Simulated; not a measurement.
Planning a run of the program on BrNO (P2_1/c). The input:

```yaml
crystal:
  lattice:
    - [6.492868, 0.0, 0.0]
    - [0.0, 6.261619, 0.0]
    - [-4.509926, 0.0, 6.5524]
  atoms:
    - { symbol: Br, position: [0.8149301451, 0.6530081721, 0.069303501] }
    - { symbol: Br, position: [0.1850698549, 0.1530081721, 0.430696499] }
    - { symbol: Br, position: [0.1850698549, 0.3469918279, 0.930696499] }
    - { symbol: Br, position: [0.8149301451, 0.8469918279, 0.569303501] }
    - { symbol: "N", position: [0.7535491535, 0.1760575919, 0.3784998518] }
    - { symbol: "N", position: [0.2464508465, 0.6760575919, 0.1215001482] }
    - { symbol: "N", position: [0.2464508465, 0.8239424081, 0.6215001482] }
    - { symbol: "N", position: [0.7535491535, 0.3239424081, 0.8784998518] }
    - { symbol: O, position: [0.7293037313, 0.3212916127, 0.4494705311] }
    - { symbol: O, position: [0.2706962687, 0.8212916127, 0.0505294689] }
    - { symbol: O, position: [0.2706962687, 0.6787083873, 0.5505294689] }
    - { symbol: O, position: [0.7293037313, 0.1787083873, 0.9494705311] }
kpoints:
  mp_grid: { grid: [2, 2, 2] }
hamiltonian:
  xc: pbe
  pseudopotentials: { kind: paw, paw: { folder: soft_1 } }
scf:
  occupations: { method: fixed }
gw:
  n_empty_bands: 1002
  ecut_chi: 140.0
  qp_bands: [v6, c3]
  qp_kpoints: [[0, 0, 0]]
  screening: { model: contour_deformation }
```

```sh
dft run input.yaml --threads 2 --pin off --max-ram 92160MiB --backend cuda --events-out ev --progress --plain --runs-dir out --devices 1 --max-vram 13GiB
```

Estimate wall time and host memory on 1 × NVIDIA H100 80GB HBM3 (shared by 6 runs) with 2 threads of AMD EPYC 7R13 (Zen 3), shared host.

It took 25 s; on shared hardware allow 12 s to 49 s. Peak host memory was 2.3 GiB. The sizes that set the cost: 5195 plane waves a state, 8 irreducible k points, 1038 bands summed, 993 plane waves in the screening and 10 SCF cycles.

The screening grows as filled bands × empty bands × pairs of k points, times the square of the screening basis for the matrix.

[Paths, hosts, dates, memory and timing lines, banners, echoed tables and standing remarks are left out of the program output.]

[Logs are printed without paths, hosts, clocks, repeated set-up lines and the standing remarks that a program may print on its own settings, such as how far it seeks lower states.]

[Runs of the session that timed out or met a known fault of the program may be left out.]

[Cells called generated may have been cut or substituted from an entry of the Crystallography Open Database or the Materials Project.]

[Hosts, paths, dates, database ids (printed as entryN), source tags and the programs' standing remarks are cut or masked in the printed files.]
